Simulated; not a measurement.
# Charge state +1 of Br_C in SiC (F-43m), part 2 of 2

How does the lattice of SiC (F-43m) respond to Br_C at charge +1, and which states lie at the filling edge? The model is a cell of 54 host atoms with 1 C taken out and 1 Br put in.

Plane-wave PAW DFT, r2SCAN; relaxation and single points of a defect supercell at fixed charge in a uniform background.

So far: The starting structure; Geometry, r2SCAN.

## (3) Levels and charges at this geometry

Level of this step: plane-wave PAW DFT, r2SCAN; single point of a charged defect supercell on the structure relaxed with r2SCAN; PAW set soft_1.

This run also reports how far each state near the gap is spread.

The input, qp1.point/input.yaml:

```yaml
crystal:
  checkpoint: "../qp1.relax.run"
  host: checkpoint
total_charge: 1
basis:
  ecutwfc: 500
  xc_grid: 2
hamiltonian:
  xc: r2scan
  pseudopotentials: { kind: paw, paw: { folder: soft_1 } }
kpoints:
  mp_grid: { grid: [2, 2, 2], shift: [0.5, 0.5, 0.5] }
scf:
  occupations: { method: fixed }
  max_iter: 60
output:
  forces: true
  eigenvalues: true
  charged_corrections:
    epsilon: 7.06
    static_epsilon: 10.43
    defect_position: [0.416667, 0.416667, 0.416667]
  eigenstates: { localisation: true }
  populations: true
  band_densities: [{ bands: [v1, v1] }, { bands: [c1, c1] }]
  write_density: true
  write_potential: true
  volumetric_format: npy
  elf: true
checkpoint:
  read: "../qp1.relax.run"
  write: "../qp1.point.run"
  compress: false
  write_wavefunctions: false
  write_every: 100000
```

The run is started by

```bash
> dft run input.yaml --threads 4 --pin off --max-ram 7536MiB --backend cpu --events-out ev --progress --plain --runs-dir out
```

Numbers of over 12 decimals in the logs are rounded to 6 here.

Log:

```text
[...]
crystal.checkpoint: the structure is that of <dir>, a `relax` run, at its step 8: its result, under r2scan at a charge of 1 e; 54 atoms read, 0 with a starting moment; crystal.structure_sha256 for this input is
[...]
Crystal: 54 atoms, lattice volume = 558.142 Å³
Basis set: ecut = 500 eV, 14163 PW (Γ), exchange–correlation on 144×144×144 points (8 copies of the dense FFT grid, shifted against one another)
Bands: 163, of which v1, the nominal top of the filled ones, is band 109 counted from 1 (108 counted from 0)
Symmetry: 1 space group operations
[...]
k-points: 4 of 8 (time reversal used)
[...]
SCF iter   1: F=—  HF=-26611.622622 eV  |F-HF|=—  |Δ(HF+E_count)|=         —  Δρ=1.07e-6  dr2=5.79e-9  dr2_τ=9.29e-11  ethr=8.43e-12  ⟨swp⟩=3.0  Hψ=1530  notcnv=0
[...]
SCF iter   2: F=-26611.622622 eV  HF=-26611.622622 eV  |F-HF|=3.68e-9  |Δ(HF+E_count)|=   5.01e-9  Δρ=7.35e-7  dr2=2.82e-9  dr2_τ=2.09e-11  ethr=2.66e-12  ⟨swp⟩=8.0  Hψ=3295  notcnv=0
SCF 1 converged in 2 iterations: F = -26611.622622 eV  dr2 = 2.82e-9
[...]
SCF converged after 2 iterations
Free energy (F): -26611.622622 eV
[...]
Internal energy: -26611.622622 eV  (E = F + TS)
E sigma→0 (E₀):  -26611.622622 eV
Fermi energy:    11.542439 eV
[...]
--- Forces (eV/Å), atoms counted from 1 ---
  atom   1  Si    -0.00000612     0.00045891     0.00152987
  atom   2  C     -0.00293414    -0.00148617     0.00107331
  [... 7 atoms left out ...]
  atom  10  C     -0.00176202     0.00028147     0.00497160
  [... 11 atoms left out ...]
  atom  22  C      0.00181130    -0.00942801     0.00534531
  [... 3 atoms left out ...]
  atom  26  C      0.00009941    -0.00166061     0.00647933
  atom  27  Si    -0.00354498     0.00281808    -0.01552608
  atom  28  Br     0.00702739     0.00455843    -0.00698836
  atom  29  Si    -0.00735096    -0.00253766     0.01583402
  [... 2 atoms left out ...]
  atom  32  C     -0.00772240    -0.00577138     0.00268412
  atom  33  Si     0.01234278     0.01233952     0.00349235
  [... 10 atoms left out ...]
  atom  44  C     -0.00644152    -0.01202661     0.00535262
  atom  45  Si     0.00707268     0.01766240     0.00249680
  [... 9 atoms left out ...]
  max |Σ_I F_I| component: 4.56e-3 eV/Å
--- Charged-cell corrections in eV (Makov–Payne, q = +1.000 e, ε = 7.060 of the electrons, 10.430 with the ions) ---
[...]
E_corr1          = +0.357746  (monopole, q²α_M/2εL)
  F Makov-Payne    = n/a  (the rows are of the electrons' constant alone; dft place-levels tells what screens the charge)
[...]
--- Band table (eV) ---
[...]
[... further k-points left out ...]
--- Löwdin populations: 54 sites ---
  site symbol       q [e]
     0     Si      2.9416
     1      C      4.9714
  [... 7 atoms left out ...]
     9      C      4.9696
  [... 11 atoms left out ...]
    21      C      4.9696
  [... 3 atoms left out ...]
    25      C      4.9699
    26     Si      3.0267
    27     Br      6.6416
    28     Si      3.0251
  [... 2 atoms left out ...]
    31      C      4.9669
    32     Si      3.0230
  [... 10 atoms left out ...]
    43      C      4.9669
    44     Si      3.0224
  [... 9 atoms left out ...]
  spilling = 0.011261 (of n_electrons = 218.000000)
--- Band densities, each state counted as filled ---
  window                                       electrons  max residual (eV)  cut levels
  bands: [v1, v1]                               2.000000             1.8e-9           0
  bands: [c1, c1]                               2.000000             6.8e-5           0
```

Wall time 13 s (4 threads of Intel Xeon Platinum 8375C at 2.90GHz (Ice Lake), shared host); peak memory 2.5 GiB; 49 s of CPU time.

States next to the filling edge at the first k-point, on the run's own zero (eigenstates.tsv). The participation number counts the atoms that a state is spread over, of 54; bands count from 0.

```tsv
spin	band	energy (eV)	occupation	participation	largest share on	share
both	103	8.840	2.00	33.0	C54	0.06
both	104	8.950	2.00	41.9	C2	0.04
both	105	8.951	2.00	41.9	C8	0.04
both	106	9.463	2.00	36.4	C42	0.04
both	107	9.464	2.00	36.4	C50	0.04
both	108	11.542	2.00	31.4	Si27	0.08
both	109	12.041	0.00	30.8	Si29	0.10
both	110	12.053	0.00	31.0	Si45	0.09
both	111	12.531	0.00	22.7	Si27	0.14
both	112	13.049	0.00	42.2	Br28	0.05
both	113	13.051	0.00	42.1	Br28	0.05
```

Under r2SCAN at the first k-point of a 2×2×2 shifted mesh, the highest filled state is spread over 31 of 54 atoms, and the lowest empty one, 0.50 eV above it, is spread over 31 of 54 atoms.

Löwdin populations of the atoms near the centre, and their excess over far atoms of the same element, which can also hold differences between inequivalent host sites (the log counts sites from 0):

```tsv
atom	distance from the centre (Å)	electrons	excess
Br28	0.01	6.642	-
Si45	2.33	3.022	0.076
Si33	2.33	3.023	0.076
Si29	2.34	3.025	0.078
Si27	2.35	3.027	0.080
C26	3.10	4.970	0.001
C44	3.10	4.967	-0.002
C32	3.10	4.967	-0.002
```

Smooth density of the highest filled band in the ac plane at fractional y = 0.417, through the centre, with atoms of C and Br within 0.45 Å of it.

Values in units of 1e-2 Å⁻³, 13 rows by 16 columns, each cell a mean:
```
0.6 0.2 0.1 0.3 0.4 0.4 0.3 0.2 0.1 0.4 0.6 0.3 0.1 0.2 0.4 0.7
0.5 0.2 0.2 0.3 0.2 0.4 0.6 0.2 0.1 0.1 0.1 0.1 0.1 0.1 0.1 0.4
0.7 0.9 0.3 0.3 0.2 0.5 1.7 0.9 0.1 0.1 0.1 0.3 0.4 0.2 0.1 0.1
0.3 0.3 0.4 0.3 0.3 0.3 0.4 0.3 0.2 0.2 0.1 0.2 0.4 0.2 0.1 0.2
0.7 0.2 0.2 0.6 0.8 0.7 0.4 0.1 0.3 0.8 0.7 0.2 0.1 0.1 0.2 0.7
0.6 0.3 0.1 0.2 0.3 0.3 0.1 0.1 0.2 0.4 0.6 0.3 0.1 0.1 0.1 0.3
0.3 0.2 0.1 0.1 0.1 0.5 0.6 0.5 0.1 0.1 0.2 0.2 0.4 0.2 0.1 0.2
1.2 1.0 0.4 0.3 0.2 0.5 0.5 0.7 0.3 0.2 0.3 0.3 1.4 1.3 0.2 0.3
0.6 0.6 0.3 0.3 0.5 0.3 0.4 0.6 0.3 0.4 0.7 0.3 0.3 0.6 0.3 0.4
0.5 0.1 0.2 0.3 0.3 0.5 0.3 0.1 0.1 0.5 0.8 0.3 0.1 0.3 0.2 0.5
0.6 0.4 0.2 0.4 0.2 0.2 0.4 0.2 0.1 0.2 0.4 0.4 0.2 0.3 0.3 0.2
0.6 1.0 0.5 0.2 0.1 0.5 1.0 0.3 0.2 0.2 0.1 0.2 0.7 0.3 0.1 0.2
0.9 0.8 0.6 0.5 0.4 0.6 1.4 0.6 0.3 0.6 0.6 0.3 0.6 0.8 0.4 0.6
```
Columns run along a (9.2 Å), rows up along c (9.2 Å). Atoms in or near the plane, at fractional coordinates: C at (0.08, 0.08), C at (0.08, 0.42), C at (0.08, 0.75), C at (0.42, 0.08), Br at (0.42, 0.42), C at (0.42, 0.75), C at (0.75, 0.08), C at (0.75, 0.42), C at (0.75, 0.75).

Smooth density of the lowest empty band in the ac plane at fractional y = 0.417, through the centre, with atoms of C and Br within 0.45 Å of it.

Ten steps, logarithmic in the rise over the least value, from '_' (0.04 × 1e-2 Å⁻³) to '@' (2.62 × 1e-2 Å⁻³), each cell a mean:
```
##**++::--++**########**++++**##**++----========++##
##**++--------++******++==::--==++==--::::::::::==**
****======++==--++**++==--::....::::..__..::::::--++
####**--==++++==**%%##++..__....::----..____::::--++
**%%%%**--======**@@@@##==__....::==++++--__..::--==
++##%%%%**----::++##%%##++------::--++++++--..::--==
**####******++++++**####**++++++==::--==++==::::==++
******++++**########****++++++****==::--====::--++**
##**++==::==**########++======++**++==::::::..--++##
####++==::::--++**##****==----====++==--::....::++##
####**==--::::----++****++==----::------::......==**
####**==::::--==++++##%%##++==--------::::....::--++
**%%##==------++####**%%%%##++====++++==++--..--==++
##%%%%##****++==**##++**%%##**++++++****%%##====****
%%@@@@@@%%####**++##%%****##******++++##@@@@##++**##
####%%%%####%%%%##**##%%%%**++++****==++##%%##**####
##**======++##%%%%##****##**++==++**==::==++++++##%%
##**==++++++==##%%%%##++++++==--==++++----==--==++##
##**==++**##**==##%%##++======::::--==----==----==**
**##++==++##**==++%%##++------::::::====--------::==
++####++==++++==++%%%%**----------==++****==::--::::
++**%%%%**====--**@@@@%%##**++++====**##%%##++==++++
**####%%%%**++++**%%@@%%%%####**++==++##%%%%**++****
##**++**##########%%%%%%########**====++**##******##
```
Columns run along a (9.2 Å), rows up along c (9.2 Å). Atoms in or near the plane, at fractional coordinates: C at (0.08, 0.08), C at (0.08, 0.42), C at (0.08, 0.75), C at (0.42, 0.08), Br at (0.42, 0.42), C at (0.42, 0.75), C at (0.75, 0.08), C at (0.75, 0.42), C at (0.75, 0.75).

ELF in the ac plane at fractional y = 0.417, through the centre, with atoms of C and Br within 0.45 Å of it. It is the smooth field of the valence electrons, not physical close to the nuclei.

Ten even steps from '_' (0.05) to '@' (0.88), each cell a mean:
```
--**########**--::==##%%######++::::++######%%##==::
++==--::::::----++++==----------==++====--------==++
@@%%++..____..==%%@@%%==..____::**@@@@##--______==%%
@@@@%%++::__..==%%@@@@%%==..__::**@@@@@@##::____--%%
%%++**##**--::++####++**##==..::**##**++##**--..--##
%%--__++%%##--++%%##....**%%++--**%%++__::%%##====##
@@##--++@@@@++==%%@@**::**@@%%==++@@@@==--%%@@##==##
%%@@%%##%%@@##--++%%@@##%%@@@@**--##@@@@##%%@@@@==--
==**####****++----==******####++::--++##########==::
++====--::::::--++++--::::::----==++++==--::------==
@@%%++::____..==##%%##--..____::**@@@@##--______--##
@@@@%%++..__..**@@@@@@%%++..__::**@@@@@@##--____--##
%%****##++....**@@##==**%%**....**%%##++####--..==##
%%--__++%%++::++@@**____**@@++..++%%++__::%%##====%%
@@##--++@@%%++==%%@@==..++@@%%--++%%@@++::%%@@##==##
%%@@%%##@@@@##--++%%@@##%%@@@@++==**@@@@##%%@@%%====
--**##**##%%**----==**%%%%%%##==----++####**##**==::
++==------==----====----====--::==++======--------==
@@%%++::__..::++%%%%**::______..++%%%%##==..__..--##
@@@@%%++..__..++%%@@@@##--____..**%%@@@@##--____--##
##****##++::..==####**####==..::**%%##**##**--..--##
%%--__++%%**--==####....##%%++--**%%++__::####----##
@@##--==@@@@**==%%@@**::**@@%%++**@@@@==::%%@@##==##
%%@@%%##@@@@%%--++@@@@%%%%@@@@**--##@@@@##%%@@@@==--
```
Columns run along a (9.2 Å), rows up along c (9.2 Å). Atoms in or near the plane, at fractional coordinates: C at (0.08, 0.08), C at (0.08, 0.42), C at (0.08, 0.75), C at (0.42, 0.08), Br at (0.42, 0.42), C at (0.42, 0.75), C at (0.75, 0.08), C at (0.75, 0.42), C at (0.75, 0.75).

From the caveats of place-levels on the r2SCAN run of this state at a 2×2×2 shifted mesh, each cut to its opening words:

- charge +1: it parts from the run at its places by a charge that spreads by about 1.8 Å along one vector (1.3 Å or more is wide), by its potential at epsilon 7.06, taken [...]
- charge +1: its alignment with the host at atomic sites is doubtful: the mean over the far sites moves by -0.1701 eV from their farther parts to their nearer, more than [...]

## (4) What came out

```yaml
charge: +1
total_moment: none, the run has no spin polarisation
energy_gained_in_the_first_finished_relaxation_of_this_state_as_set_up: 12.73 eV, from the randomly displaced start
largest_displacement_from_the_ideal_sites: 0.47 Å
neighbours_of_br28: Si 2.33, Si 2.33, Si 2.34, Si 2.35, C 3.10, C 3.10, C 3.10, C 3.11, C 3.11, C 3.11, C 3.11, C 3.11, C 3.11, C 3.11 Å
move_of_br28_off_its_site: 0.01 Å
highest_filled_state_at_the_first_k_point: spread over 31 of 54 atoms
lowest_empty_state_at_the_first_k_point: 0.50 eV above it, spread over 31 of 54 atoms
```

**Reading.** At charge +1 the cell relaxes by 12.73 eV from its start (a figure that depends in part on that start) in its first finished relaxation; after the last one (r2SCAN) atoms stand up to 0.47 Å from the ideal sites; at the first k-point the highest filled state is spread over 31 of 54 atoms and the lowest empty one lies 0.50 eV above it. place-levels (r2SCAN) holds charge +1 at 0 μB (lowest) and 2 μB (0.47 eV over the lowest), and puts (+2/+1) at 1.20 eV and (+1/0) at 1.98 eV (with band filling) (no change of the lowest state) above the valence top, with a gap of 1.71 eV. The energy fell by 12.726 eV from the randomly displaced start; against the sites as typed, Si27 ends farthest off, by 0.47 Å, once the mean shift is taken out. Against a neutral run at the same places, place-levels reads the difference in charge as wide (1.81 Å where it is widest against the cell, wide from 1.31 Å); the carrier so read can be that of either run. Limits: r2SCAN makes the gap too small and tends to spread out bound carriers.

[Logs are printed without paths, hosts, clocks, repeated set-up lines and the standing remarks that a program may print on its own settings, such as how far it seeks lower states.]

[Hosts, paths, dates, database ids (printed as entryN), source tags and the programs' standing remarks are cut or masked in the printed files.]

[A defect's name tells the site on which it was built; relaxed atoms can leave that site.]

[For some hosts the program warned that the k-mesh of the response run may be too coarse for force constants and the static dielectric constant; such warnings are not shown here.]
